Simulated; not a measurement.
# Be (P6_3/mmc, 2 atoms in the cell): in-plane stress against strain, fitted and tested on a withheld row

System: Be (P6_3/mmc, 2 atoms in the cell), 2 Be in the cell. From the study “Be (P6_3/mmc, 2 atoms in the cell) under biaxial strain in the (0001) plane, that of a and b”.

Method: DFT LDA, scalar-relativistic, plane waves, PAW; PAW set soft_1. Settings shared by all rows: cutoff 420 eV. The PAW files were made for PBE; the program adapts parts of them to the functional of the run, but their partial waves stay those of PBE, an approximation that was not tested in this session. Only the zone centre was solved, so an instability at another wavevector cannot show here.

Stress is positive in compression; energies are extrapolated to zero smearing, and E0 is that at rest; the edges not held and the atoms are relaxed in each cell; all runs use 24×24×12 k points and Methfessel-Paxton smearing of 0.2 eV.

The table, with one value held back:

```
strain (%)  in-plane stress (GPa)
        -4                      ?
        -3                  12.46
        -2                   7.94
        -1                   3.80
         0                   0.01
         1                  -3.42
         2                  -6.54
         3                  -9.35
         4                 -11.87
```

Q: What in-plane stress should the row at strain = -4 % hold? Fit a suitable law to the other rows.

**Law.** Hooke's law makes the stress proportional to the strain at first, and higher-order elasticity bends the line, so a cubic is fitted; stress is positive in compression. In symbols, σ = c0 + c1 x + c2 x² + c3 x³, x in %, with in-plane stress in GPa.

**Fit.** Least squares on 8 rows gives c0 = 0.015584, c1 = -3.6078, c2 = 0.17111 and c3 = -0.0030051.

| strain (%) | computed | fit | computed − fit |
| --- | --- | --- | --- |
| -3 | 12.46 | 12.460 | 0.000 |
| -2 | 7.94 | 7.940 | 0.000 |
| -1 | 3.80 | 3.797 | 0.003 |
| 0 | 0.01 | 0.016 | -0.006 |
| 1 | -3.42 | -3.424 | 0.004 |
| 2 | -6.54 | -6.540 | 0.000 |
| 3 | -9.35 | -9.349 | -0.001 |
| 4 | -11.87 | -11.870 | 0.000 |

The slope at zero strain gives a biaxial modulus of −100 c1 = 361 GPa in the (0001) plane, that of a and b.

**Prediction.** At strain = -4 % the law predicts 17.377 GPa. The computed value is 17.40 GPa, 0.023 above the prediction (0.1 % of it). The row lies beyond the fitted rows, so this is an extrapolation. The miss is 8.8 times the rms residual of the fit, 0.003.

Wall times in the study that this comes from, which may hold more runs than are used here (LDA, Be, 2 atoms, cutoff 420 eV), all on 4 threads of Arm Neoverse V2, shared host:

| run | k-mesh | runs | wall time |
| --- | --- | --- | --- |
| cell relaxation | 9×9×6 | 1 | 0.68 s |
| cell relaxation | 21×21×12 | 1 | 2.2 s |
| cell relaxation | 24×24×12 | 9 | 2.6 to 2.9 s each |
| DFPT phonons | 24×24×12 | 9 | 4.7 to 5.1 s each |

[Logs are printed without paths, hosts, clocks, repeated set-up lines and the standing remarks that a program may print on its own settings, such as how far it seeks lower states.]

[Hosts, paths, dates, database ids (printed as entryN), source tags and the programs' standing remarks are cut or masked in the printed files.]
